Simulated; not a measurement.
## The hydrogen interstitial H_i (antibonding, by C) in CaC2 (C2/m) at charge 0

How does the lattice of CaC2 (C2/m) respond to H_i (antibonding, by C) at charge 0, and which states lie at the filling edge? The model is a cell of 54 host atoms with 1 H put in.

Method: plane-wave PAW DFT, LDA; relaxation and single points of a defect supercell.

## Step 1: Set-up

The cell holds 55 atoms: 18 Ca, 36 C and 1 H. Its edges and angles: a = 11.835 Å, b = 11.835 Å, c = 7.271 Å, α = 104.8°, β = 104.8°, γ = 56.2°. It derives from CaC2 (space group C2/m). Nearest the centre at fractional (0.260, 0.594, 0.323): H55 at 0.00 Å, C10 at 1.06 Å, Ca26 at 1.98 Å, Ca14 at 1.98 Å, C33 at 2.31 Å, C11 at 2.53 Å, C12 at 2.78 Å, Ca7 at 3.09 Å.

The host's dielectric constants go in as inputs: principal values (3.83, 4.34, 4.51) for the electrons alone, principal values (8.25, 8.77, 9.77) with the ions, computed on the host (DFPT, LDA).

The cell's shortest repeat is 7.3 Å.

Spin is on, and the cell's moment is fixed at 1 μB.

## Step 2: Geometry, LDA

Each atom starts 0.05 Å or so off its site in a random direction: a symmetric start keeps its symmetry, and would miss off-centre moves and Jahn–Teller distortions. Forces are taken at the zone centre alone. The electron count is odd, so at least one spin is unpaired; this run locks the moment at 1 μB.

Contents of q0_M1.relax/input.yaml:

```yaml
crystal:
  lattice:
    - [10.4386813, -5.5776752, -0.0036151]
    - [10.4386813, 5.5776752, -0.0036151]
    - [-2.10656508, 0.0, 6.95953567]
  atoms:
    - { symbol: Ca, position: [0.26719191, 0.26719191, 0.75337493] }
    - { symbol: Ca, position: [0.06614142, 0.06614142, 0.24662507] }
    - { symbol: C, position: [0.02694045, 0.02694045, 0.56588881] }
    - { symbol: C, position: [0.30639288, 0.30639288, 0.43411119] }
    - { symbol: C, position: [0.15021787, 0.15021787, 0.05942568] }
    - { symbol: C, position: [0.18311546, 0.18311546, 0.94057432] }
    - { symbol: Ca, position: [0.26719191, 0.60052524, 0.75337493] }
    - { symbol: Ca, position: [0.06614142, 0.39947476, 0.24662507] }
    - { symbol: C, position: [0.02694045, 0.36027378, 0.56588881] }
    - { symbol: C, position: [0.30639288, 0.63972622, 0.43411119] }
    - { symbol: C, position: [0.15021787, 0.4835512, 0.05942568] }
    - { symbol: C, position: [0.18311546, 0.5164488, 0.94057432] }
    - { symbol: Ca, position: [0.26719191, 0.93385858, 0.75337493] }
    - { symbol: Ca, position: [0.06614142, 0.73280809, 0.24662507] }
    - { symbol: C, position: [0.02694045, 0.69360712, 0.56588881] }
    - { symbol: C, position: [0.30639288, 0.97305955, 0.43411119] }
    - { symbol: C, position: [0.15021787, 0.81688454, 0.05942568] }
    - { symbol: C, position: [0.18311546, 0.84978213, 0.94057432] }
    - { symbol: Ca, position: [0.60052524, 0.26719191, 0.75337493] }
    - { symbol: Ca, position: [0.39947476, 0.06614142, 0.24662507] }
    - { symbol: C, position: [0.36027378, 0.02694045, 0.56588881] }
    - { symbol: C, position: [0.63972622, 0.30639288, 0.43411119] }
    - { symbol: C, position: [0.4835512, 0.15021787, 0.05942568] }
    - { symbol: C, position: [0.5164488, 0.18311546, 0.94057432] }
    - { symbol: Ca, position: [0.60052524, 0.60052524, 0.75337493] }
    - { symbol: Ca, position: [0.39947476, 0.39947476, 0.24662507] }
    - { symbol: C, position: [0.36027378, 0.36027378, 0.56588881] }
    - { symbol: C, position: [0.63972622, 0.63972622, 0.43411119] }
    - { symbol: C, position: [0.4835512, 0.4835512, 0.05942568] }
    - { symbol: C, position: [0.5164488, 0.5164488, 0.94057432] }
    - { symbol: Ca, position: [0.60052524, 0.93385858, 0.75337493] }
    - { symbol: Ca, position: [0.39947476, 0.73280809, 0.24662507] }
    - { symbol: C, position: [0.36027378, 0.69360712, 0.56588881] }
    - { symbol: C, position: [0.63972622, 0.97305955, 0.43411119] }
    - { symbol: C, position: [0.4835512, 0.81688454, 0.05942568] }
    - { symbol: C, position: [0.5164488, 0.84978213, 0.94057432] }
    - { symbol: Ca, position: [0.93385858, 0.26719191, 0.75337493] }
    - { symbol: Ca, position: [0.73280809, 0.06614142, 0.24662507] }
    - { symbol: C, position: [0.69360712, 0.02694045, 0.56588881] }
    - { symbol: C, position: [0.97305955, 0.30639288, 0.43411119] }
    - { symbol: C, position: [0.81688454, 0.15021787, 0.05942568] }
    - { symbol: C, position: [0.84978213, 0.18311546, 0.94057432] }
    - { symbol: Ca, position: [0.93385858, 0.60052524, 0.75337493] }
    - { symbol: Ca, position: [0.73280809, 0.39947476, 0.24662507] }
    - { symbol: C, position: [0.69360712, 0.36027378, 0.56588881] }
    - { symbol: C, position: [0.97305955, 0.63972622, 0.43411119] }
    - { symbol: C, position: [0.81688454, 0.4835512, 0.05942568] }
    - { symbol: C, position: [0.84978213, 0.5164488, 0.94057432] }
    - { symbol: Ca, position: [0.93385858, 0.93385858, 0.75337493] }
    - { symbol: Ca, position: [0.73280809, 0.73280809, 0.24662507] }
    - { symbol: C, position: [0.69360712, 0.69360712, 0.56588881] }
    - { symbol: C, position: [0.97305955, 0.97305955, 0.43411119] }
    - { symbol: C, position: [0.81688454, 0.81688454, 0.05942568] }
    - { symbol: C, position: [0.84978213, 0.84978213, 0.94057432] }
    - { symbol: H, position: [0.260479, 0.593812, 0.322585] }
  host:
    repeats: [3, 3, 1]
    atoms:
      - { symbol: Ca, position: [0.80157573, 0.80157573, 0.75337493] }
      - { symbol: Ca, position: [0.19842427, 0.19842427, 0.24662507] }
      - { symbol: C, position: [0.08082135, 0.08082135, 0.56588881] }
      - { symbol: C, position: [0.91917865, 0.91917865, 0.43411119] }
      - { symbol: C, position: [0.45065361, 0.45065361, 0.05942568] }
      - { symbol: C, position: [0.54934639, 0.54934639, 0.94057432] }
basis:
  ecutwfc: 420
  xc_grid: 2
hamiltonian:
  xc: lda
kpoints:
  mp_grid: { grid: [1, 1, 1] }
magnetization:
  spin_polarized: true
  initial_magnetization: 1
  spin_locking: { lock_magnetization: hard }
scf:
  occupations: { method: fixed }
  max_iter: 80
output:
  forces: true
  charged_corrections:
    epsilon: [[4.48, 0.0, -0.06], [0.0, 3.83, 0.0], [-0.06, 0.0, 4.37]]
    static_epsilon: [[8.66, 0.0, 0.68], [0.0, 8.77, 0.0], [0.68, 0.0, 9.36]]
    defect_position: [0.260479, 0.593812, 0.322585]
relax:
  f_tol: 0.02
  max_steps: 80
  random_displacement: { amplitude: 0.05, seed: 8258 }
checkpoint:
  write: "../q0_M1.relax.run"
  compress: false
  write_wavefunctions: true
  write_every: 100000
```

Launch:

```console
$ dft run input.yaml --threads 4 --pin off --max-ram 6594MiB --backend cpu --events-out ev --progress --plain --runs-dir out
```

Numbers of over 12 decimals in the logs are rounded to 6 here.

The program printed:

```text
[... repeated set-up lines and file paths are left out, and long positions are rounded to six places ...]
Engine: dft, aarch64-unknown-linux-gnu
Pseudopotentials: kind: paw
Pseudopotential: Ca, paw, valence charge 10, recommended cutoff 420 eV (normal), Ca.paw
Pseudopotential: C, paw, valence charge 4, recommended cutoff 420 eV (normal), C.paw
Pseudopotential: H, paw, valence charge 1, recommended cutoff 420 eV (normal), H.paw
Functional definition: SPW92
  exchange = slater_x
  correlation = pw_c
Crystal: 55 atoms, lattice volume = 810.333 Å³
Basis set: ecut = 420 eV, 15815 PW (Γ), exchange–correlation on 160×160×100 points (8 copies of the dense FFT grid, shifted against one another)
Bands: 218, of which v1, the nominal top of the filled ones, is band 163 counted from 1 (162 counted from 0)
Symmetry: 1 space group operations
k-points: 1
Non-local potential: Ca, projectors of the file, l = 0: 3, l = 1: 2, l = 2: 2
Non-local potential: C, projectors of the file, l = 0: 2, l = 1: 2, l = 2: 1
Non-local potential: H, projectors of the file, l = 0: 2, l = 1: 1
PAW form: soft (Blöchl's): semilocal exchange-correlation on the pseudo side does not see the compensation charge
PAW frozen core: Ca, regenerated for the run's functional, and the local potential with it (the file was generated under x = pbe(κ = 0.804, μ = 0.219515), c = pbe(β = 0.066725))
PAW frozen core: C, regenerated for the run's functional, and the local potential with it (the file was generated under x = pbe(κ = 0.804, μ = 0.219515), c = pbe(β = 0.066725))
PAW one-centre angular grid: Ca, 110 points (default); XC on 64 Gauss nodes
PAW one-centre angular grid: C, 110 points (default); XC on 64 Gauss nodes
PAW one-centre angular grid: H, 110 points (default); XC on 64 Gauss nodes
Initial density: superposition of atomic densities (chi_scale 0.1, normalization cell, long waves kept (reshape's long-wave potential 0.03 eV rms))
Starting moments: Σ|m| = 1 μB on 55 of 55 sites
Initial wavefunctions: pseudopotential atomic-orbital guess
Functional: x = slater, c = lda
SCF iter   1: F=—  HF=-40683.917054 eV  |F-HF|=—  |Δ(HF+E_count)|=         —  Δρ=4.56e-2 (↑4.47e-2 ↓4.56e-2)  dr2=5.79e1  dr2_m=1.44e-2  M=1.000 μB ∫|m|=1.009 μB  β_m=0.30  ethr=3.10e-3  ⟨swp⟩=4.0  Hψ=1290  notcnv=0  defer=102
preconditioner: auto → Resta (q_TF=auto, 2.343 Å⁻¹)  ε∞=4.1  [insulator: Δε(μ)=0.076 eV  Ē_g=9.940 eV  n_scr=182 (ndim 8)  ℏωp=17.5 eV  f_vac=0.000  ε∞_Penn≈4.1]
spin=Collinear: Resta preconditioning applied to the charge; magnetization (m = ρ↑ − ρ↓) channel mixes plain (no charge-response kernel on spin).
SCF iter   2: F=—  HF=-40672.005077 eV  |F-HF|=—  |Δ(HF+E_count)|=    1.19e1  Δρ=3.03e-2 (↑2.97e-2 ↓3.03e-2)  dr2=2.43e1  dr2_m=1.84e-2  M=1.000 μB ∫|m|=1.014 μB  β_m=0.57  ethr=3.10e-3  ⟨swp⟩=2.0  Hψ=644  notcnv=0  defer=100
SCF iter   3: F=—  HF=-40663.134747 eV  |F-HF|=—  |Δ(HF+E_count)|=    8.87e0  Δρ=4.76e-3 (↑4.73e-3 ↓4.76e-3)  dr2=7.84e-1  dr2_m=7.62e-4  M=1.000 μB ∫|m|=1.034 μB  β_m=0.70  ethr=3.10e-3  ⟨swp⟩=2.0  Hψ=640  notcnv=0  defer=99
SCF iter   4: F=—  HF=-40662.928785 eV  |F-HF|=—  |Δ(HF+E_count)|=   2.06e-1  Δρ=2.13e-3 (↑2.13e-3 ↓1.83e-3)  dr2=2.05e-1  dr2_m=1.60e-3  M=1.000 μB ∫|m|=1.042 μB  β_m=0.70  ethr=2.41e-4  ⟨swp⟩=2.5  Hψ=638  notcnv=0  defer=107
SCF iter   5: F=—  HF=-40662.897615 eV  |F-HF|=—  |Δ(HF+E_count)|=   3.12e-2  Δρ=7.51e-4 (↑7.44e-4 ↓7.51e-4)  dr2=2.53e-2  dr2_m=7.34e-5  M=1.000 μB ∫|m|=1.044 μB  β_m=0.70  ethr=6.30e-5  ⟨swp⟩=3.0  Hψ=526  notcnv=0  defer=107
SCF iter   6: F=—  HF=-40662.895491 eV  |F-HF|=—  |Δ(HF+E_count)|=   2.12e-3  Δρ=3.16e-4 (↑3.16e-4 ↓3.09e-4)  dr2=3.72e-3  dr2_m=1.02e-5  M=1.000 μB ∫|m|=1.045 μB  β_m=0.73  ethr=7.80e-6  ⟨swp⟩=2.5  Hψ=524  notcnv=0  defer=107
SCF iter   7: F=—  HF=-40662.896830 eV  |F-HF|=—  |Δ(HF+E_count)|=   1.34e-3  Δρ=1.09e-4 (↑1.09e-4 ↓1.03e-4)  dr2=4.28e-4  dr2_m=4.96e-7  M=1.000 μB ∫|m|=1.045 μB  β_m=0.74  ethr=1.15e-6  ⟨swp⟩=2.0  Hψ=618  notcnv=0  defer=107
SCF iter   8: F=—  HF=-40662.896856 eV  |F-HF|=—  |Δ(HF+E_count)|=   2.59e-5  Δρ=4.78e-5 (↑4.45e-5 ↓4.78e-5)  dr2=9.55e-5  dr2_m=2.96e-7  M=1.000 μB ∫|m|=1.045 μB  β_m=0.67  ethr=1.32e-7  ⟨swp⟩=2.0  Hψ=519  notcnv=0  defer=107
SCF iter   9: F=—  HF=-40662.896847 eV  |F-HF|=—  |Δ(HF+E_count)|=   8.20e-6  Δρ=1.37e-5 (↑1.37e-5 ↓1.16e-5)  dr2=5.34e-6  dr2_m=1.12e-7  M=1.000 μB ∫|m|=1.045 μB  β_m=0.75  ethr=3.08e-9  ⟨swp⟩=3.0  Hψ=1288  notcnv=0
SCF iter  10: F=-40662.896848 eV  HF=-40662.896848 eV  |F-HF|=3.60e-7  |Δ(HF+E_count)|=   1.02e-6  Δρ=4.57e-6 (↑4.57e-6 ↓4.40e-6)  dr2=8.95e-7  dr2_m=5.00e-9  M=1.000 μB ∫|m|=1.045 μB  ethr=1.64e-9  ⟨swp⟩=3.0  Hψ=950  notcnv=0
SCF 1 converged in 10 iterations: F = -40662.896848 eV  dr2 = 8.95e-7
  greatest PAW one-centre occupation: 0.996 electrons in one spin orbital (limit 2), on the Ca atom at site 7 (counted from 0), in its partial waves of l = 0
relax step   1: F+E_penalty+E_count = -40662.89684812 eV  Δ(F+E_penalty+E_count) = +0.000e0 eV  max|allowed force component| = 4.560e0 eV/Å  Δτ_max = 0.0000 Å  (10 SCF iters, dr2 threshold 1.00e-5 eV, accepted)
[... the SCF cycles and remarks between the steps are left out from here to the last step ...]
relax step   2: F+E_penalty+E_count = -40664.53805369 eV  Δ(F+E_penalty+E_count) = -1.641e0 eV  max|allowed force component| = 8.674e-1 eV/Å  Δτ_max = 0.1990 Å  (6 SCF iters, dr2 threshold 1.00e-4 eV, accepted)
relax step   3: F+E_penalty+E_count = -40664.73699965 eV  Δ(F+E_penalty+E_count) = -1.989e-1 eV  max|allowed force component| = 7.879e-1 eV/Å  Δτ_max = 0.1544 Å  (6 SCF iters, dr2 threshold 4.70e-5 eV, accepted)
relax step   4: F+E_penalty+E_count = -40664.79216173 eV  Δ(F+E_penalty+E_count) = -5.516e-2 eV  max|allowed force component| = 3.706e-1 eV/Å  Δτ_max = 0.0837 Å  (6 SCF iters, dr2 threshold 3.88e-5 eV, accepted)
relax step   5: F+E_penalty+E_count = -40664.82302406 eV  Δ(F+E_penalty+E_count) = -3.086e-2 eV  max|allowed force component| = 4.347e-1 eV/Å  Δτ_max = 0.1587 Å  (5 SCF iters, dr2 threshold 3.04e-5 eV, accepted)
relax step   6: F+E_penalty+E_count = -40664.84383952 eV  Δ(F+E_penalty+E_count) = -2.082e-2 eV  max|allowed force component| = 8.250e-1 eV/Å  Δτ_max = 0.1951 Å  (6 SCF iters, dr2 threshold 4.18e-5 eV, accepted)
relax step   7: F+E_penalty+E_count = -40664.87391610 eV  Δ(F+E_penalty+E_count) = -3.008e-2 eV  max|allowed force component| = 8.673e-1 eV/Å  Δτ_max = 0.0797 Å  (6 SCF iters, dr2 threshold 1.00e-4 eV, accepted)
relax step   8: F+E_penalty+E_count = -40664.98305291 eV  Δ(F+E_penalty+E_count) = -1.091e-1 eV  max|allowed force component| = 9.060e-1 eV/Å  Δτ_max = 0.1957 Å  (7 SCF iters, dr2 threshold 1.00e-4 eV, accepted)
relax step   9: F+E_penalty+E_count = -40664.98099585 eV  Δ(F+E_penalty+E_count) = +2.057e-3 eV  max|allowed force component| = 1.077e0 eV/Å  Δτ_max = 0.1946 Å  (7 SCF iters, dr2 threshold 1.00e-4 eV, rejected (line search))
relax step  10: F+E_penalty+E_count = -40665.03974833 eV  Δ(F+E_penalty+E_count) = -5.670e-2 eV  max|allowed force component| = 4.672e-1 eV/Å  Δτ_max = 0.0946 Å  (10 SCF iters, accepted)
relax step  11: F+E_penalty+E_count = -40665.04440636 eV  Δ(F+E_penalty+E_count) = -4.658e-3 eV  max|allowed force component| = 1.962e-1 eV/Å  Δτ_max = 0.1000 Å  (6 SCF iters, dr2 threshold 5.80e-5 eV, accepted)
relax step  12: F+E_penalty+E_count = -40665.04839000 eV  Δ(F+E_penalty+E_count) = -3.984e-3 eV  max|allowed force component| = 1.130e-1 eV/Å  Δτ_max = 0.0471 Å  (6 SCF iters, dr2 threshold 6.79e-6 eV, accepted)
relax step  13: F+E_penalty+E_count = -40665.05169067 eV  Δ(F+E_penalty+E_count) = -3.301e-3 eV  max|allowed force component| = 4.415e-2 eV/Å  Δτ_max = 0.0216 Å  (6 SCF iters, dr2 threshold 2.25e-6 eV, accepted)
SCF iter   1: F=—  HF=-40665.052346 eV  |F-HF|=—  |Δ(HF+E_count)|=         —  Δρ=4.57e-4 (↑4.57e-4 ↓4.54e-4)  dr2=3.84e-3  dr2_m=2.64e-5  M=1.000 μB ∫|m|=1.053 μB  β_m=0.30  ethr=8.01e-6  ⟨swp⟩=5.0  Hψ=812  notcnv=0  defer=107
SCF iter   2: F=—  HF=-40665.051671 eV  |F-HF|=—  |Δ(HF+E_count)|=   6.75e-4  Δρ=3.07e-4 (↑3.07e-4 ↓3.04e-4)  dr2=1.53e-3  dr2_m=1.37e-5  M=1.000 μB ∫|m|=1.053 μB  β_m=0.55  ethr=1.18e-6  ⟨swp⟩=1.0  Hψ=452  notcnv=0  defer=103
SCF iter   3: F=—  HF=-40665.051286 eV  |F-HF|=—  |Δ(HF+E_count)|=   3.85e-4  Δρ=7.06e-5 (↑7.06e-5 ↓7.00e-5)  dr2=1.37e-4  dr2_m=6.37e-7  M=1.000 μB ∫|m|=1.053 μB  β_m=0.51  ethr=4.71e-7  ⟨swp⟩=2.0  Hψ=515  notcnv=0  defer=102
SCF iter   4: F=—  HF=-40665.051278 eV  |F-HF|=—  |Δ(HF+E_count)|=   7.78e-6  Δρ=2.23e-5 (↑2.23e-5 ↓2.22e-5)  dr2=9.06e-6  dr2_m=1.14e-7  M=1.000 μB ∫|m|=1.053 μB  β_m=0.69  ethr=4.22e-8  ⟨swp⟩=2.0  Hψ=507  notcnv=0  defer=102
SCF iter   5: F=—  HF=-40665.052666 eV  |F-HF|=—  |Δ(HF+E_count)|=   1.39e-3  Δρ=6.14e-6 (↑6.11e-6 ↓6.14e-6)  dr2=1.83e-6  dr2_m=3.71e-9  M=1.000 μB ∫|m|=1.053 μB  β_m=0.65  ethr=2.79e-9  ⟨swp⟩=2.0  Hψ=515  notcnv=0  defer=102
SCF iter   6: F=—  HF=-40665.052666 eV  |F-HF|=—  |Δ(HF+E_count)|=   2.32e-7  Δρ=2.58e-6 (↑2.58e-6 ↓2.54e-6)  dr2=3.16e-7  dr2_m=7.73e-10  M=1.000 μB ∫|m|=1.053 μB  β_m=0.61  ethr=5.62e-10  ⟨swp⟩=2.0  Hψ=513  notcnv=0  defer=102
SCF iter   7: F=-40665.052666 eV  HF=-40665.052666 eV  |F-HF|=2.47e-9  |Δ(HF+E_count)|=   3.84e-8  Δρ=8.76e-7 (↑8.76e-7 ↓8.40e-7)  dr2=2.11e-8  dr2_m=1.42e-10  M=1.000 μB ∫|m|=1.053 μB  ethr=3.08e-11  ⟨swp⟩=3.0  Hψ=1058  notcnv=0
SCF 14 converged in 7 iterations: F = -40665.052666 eV  dr2 = 2.11e-8
relax step  14: F+E_penalty+E_count = -40665.05266561 eV  Δ(F+E_penalty+E_count) = -9.749e-4 eV  max|allowed force component| = 1.310e-2 eV/Å  Δτ_max = 0.0106 Å  (7 SCF iters, accepted)
NSCF: frozen V_eff on 1 k-points
the band table was solved once a step of the walk had ended and its energy, with any forces and stress, was formed, with the checks that follow a solve (2147 applications of the Hamiltonian). They found nothing against the state; [...]
SCF converged after 7 iterations
Stability checked in part: among states of this total moment the steps that led to this state did not find it unstable. No probe was made; neither looks for a lower state of another moment (fixed_total_moment; see scf.lower_state_search)
Magnetization: 1.0000 μB (163.0000 up, 162.0000 down)
Absolute magnetization: 1.0560 μB (∫|ρ↑−ρ↓|, with the PAW one-centre terms)
Spin contamination: 0.0009 ħ² per cell (⟨S²⟩ above its minimum at these occupations)
Per-site moments (μB) at R_I (Å): [(0.00254542, 1.038265), (0.000239842, 1.039153), (0.000153197, 0.515344), [... 52 left out ...]
Free energy (F): -40665.052666 eV
Harris-Foulkes:  -40665.052666 eV  (|F-HF|=2.47e-9)
Internal energy: -40665.052666 eV  (E = F + TS)
E sigma→0 (E₀):  -40665.052666 eV
Fermi energy:    6.940471 (↑ 6.940471, ↓ 4.672548) eV
--- Per-component energies (eV) ---
  E_band       = -2567.626280
  E_kinetic    = 8160.598665
  E_local      = -16861.851642  (includes V_loc(G=0)·N_el)
  E_nonlocal   = 2258.941692
  E_hartree    = 5247.233118
  E_xc         = -4139.763961
  E_vxc        = -5179.432128  (∫ρ·V_xc dr)
  E_paw        = -17983.102831  (= ΣΔE_a)
  E_vpaw       = -1440.347600  (= ΣTr[D̂ρ^β])
  E_aug_tail   = -0.000998  (compensation charges beyond the density's cutoff)
  E_ewald      = -17354.465661
  E_core_change = 7.358954  (= ΣΔE_core)
  E_smearing   = -0.000000  (= −TS)
  E_closure    = 0.000000  (closes the sum)
  Σ components = -40665.052666   (vs F -40665.052666, Δ=0.00e0)
--- Forces (eV/Å), atoms counted from 1 ---
  atom   1  Ca    -0.00369278    -0.00231444    -0.00273043
  atom   2  Ca     0.00029505     0.00215089    -0.00063435
  [... 4 atoms left out ...]
  atom   7  Ca     0.00178271    -0.00102797    -0.00141856
  [... 2 atoms left out ...]
  atom  10  C      0.00228781    -0.00213121     0.00710116
  atom  11  C     -0.00183776     0.00179589     0.01310186
  atom  12  C      0.00592126     0.00073881     0.00343060
  [... 1 atom left out ...]
  atom  14  Ca    -0.00502275    -0.00010954    -0.00462161
  [... 11 atoms left out ...]
  atom  26  Ca    -0.00651486     0.00340359    -0.00186818
  [... 2 atoms left out ...]
  atom  29  C     -0.00425323    -0.00100843     0.00381864
  [... 2 atoms left out ...]
  atom  32  Ca    -0.00406410    -0.00068502    -0.00193849
  atom  33  C      0.00635204     0.00203900     0.00603336
  [... 21 atoms left out ...]
  atom  55  H     -0.00524680    -0.00053943    -0.00267468
  max |Σ_I F_I| component: 6.68e-5 eV/Å
--- Band table (eV) ---
  k-point 0 ↑: bands = ["-33.1108", "-33.1061", "-33.0718", "-33.0685", [... 210 left out ...] "11.6212", "11.6307", "11.6491", "11.6696"]
  k-point 0 ↓: bands = ["-33.0983", "-33.0934", "-33.0707", "-33.0671", [... 210 left out ...] "11.6306", "11.6379", "11.6659", "11.6904"]
--- Relaxed structure (14 steps of the walk, 13 accepted, 0 SCFs on fresh bases) ---
  F+E_penalty+E_count = -40665.05266561 eV   max|allowed force component| = 1.310e-2 eV/Å
  atoms:
    - { symbol: Ca, position: [0.267537, 0.268060, 0.748254] }
    - { symbol: Ca, position: [0.067369, 0.066338, 0.243847] }
    [... 4 atoms left out ...]
    - { symbol: Ca, position: [0.271162, 0.604286, 0.763754] }
    [... 2 atoms left out ...]
    - { symbol: C, position: [0.303939, 0.637034, 0.430956] }
    - { symbol: C, position: [0.152643, 0.485427, 0.062686] }
    - { symbol: C, position: [0.184294, 0.517219, 0.940910] }
    [... 1 atom left out ...]
    - { symbol: Ca, position: [0.057589, 0.738456, 0.234119] }
    [... 11 atoms left out ...]
    - { symbol: Ca, position: [0.405583, 0.390548, 0.234199] }
    [... 2 atoms left out ...]
    - { symbol: C, position: [0.483461, 0.480754, 0.052633] }
    [... 2 atoms left out ...]
    - { symbol: Ca, position: [0.398155, 0.731176, 0.252155] }
    - { symbol: C, position: [0.359398, 0.692212, 0.565821] }
    [... 21 atoms left out ...]
    - { symbol: H, position: [0.250066, 0.583304, 0.436807] }
```

Run time: 81 s. Hardware: 4 threads of Arm Neoverse V2, shared host; peak memory 1.2 GiB.

The steps of the relaxation:

```tsv
step	energy less that of the first step (eV)	largest force component (eV/Å)
1	0.0000	4.5596
2	-1.6412	0.8674
3	-1.8402	0.7879
4	-1.8953	0.3706
5	-1.9262	0.4347
6	-1.9470	0.8250
7	-1.9771	0.8673
8	-2.0862	0.9060
9	-2.0841	1.0771
10	-2.1429	0.4672
11	-2.1476	0.1962
12	-2.1515	0.1130
13	-2.1548	0.0441
14	-2.1558	0.0131
```

Relaxation step 9 was tried and not accepted.

The atoms that moved most (Å, from the sites as typed, ahead of the random displacement, the mean shift of all atoms taken out):

```tsv
atom	dx	dy	dz	length
H55	-0.460	0.001	0.794	0.918
Ca26	-0.004	-0.082	-0.088	0.120
Ca14	-0.005	0.081	-0.088	0.120
C15	0.055	-0.085	-0.050	0.113
C27	0.055	0.086	-0.049	0.113
Ca7	0.058	0.001	0.071	0.092
C18	0.053	0.006	0.037	0.065
C30	0.052	-0.003	0.036	0.064
```

The largest force component ends at 0.0131 eV/Å, within the tolerance of 0.02 eV/Å. The energy fell by 2.16 eV, counted from the randomly displaced start.

Neighbours of H55 at the end:

```tsv
atom	distance (Å)
C10	1.136
C33	2.198
Ca7	2.289
Ca14	2.398
Ca26	2.401
C15	2.409
C27	2.412
C11	2.888
```

(Part 1 of 2 ends here.)

[Logs are printed without paths, hosts, clocks, repeated set-up lines and the standing remarks that a program may print on its own settings, such as how far it seeks lower states.]

[Hosts, paths, dates, database ids (printed as entryN), source tags and the programs' standing remarks are cut or masked in the printed files.]

[A defect's name tells the site on which it was built; relaxed atoms can leave that site.]

[For some hosts the program warned that the k-mesh of the response run may be too coarse for force constants and the static dielectric constant; such warnings are not shown here.]
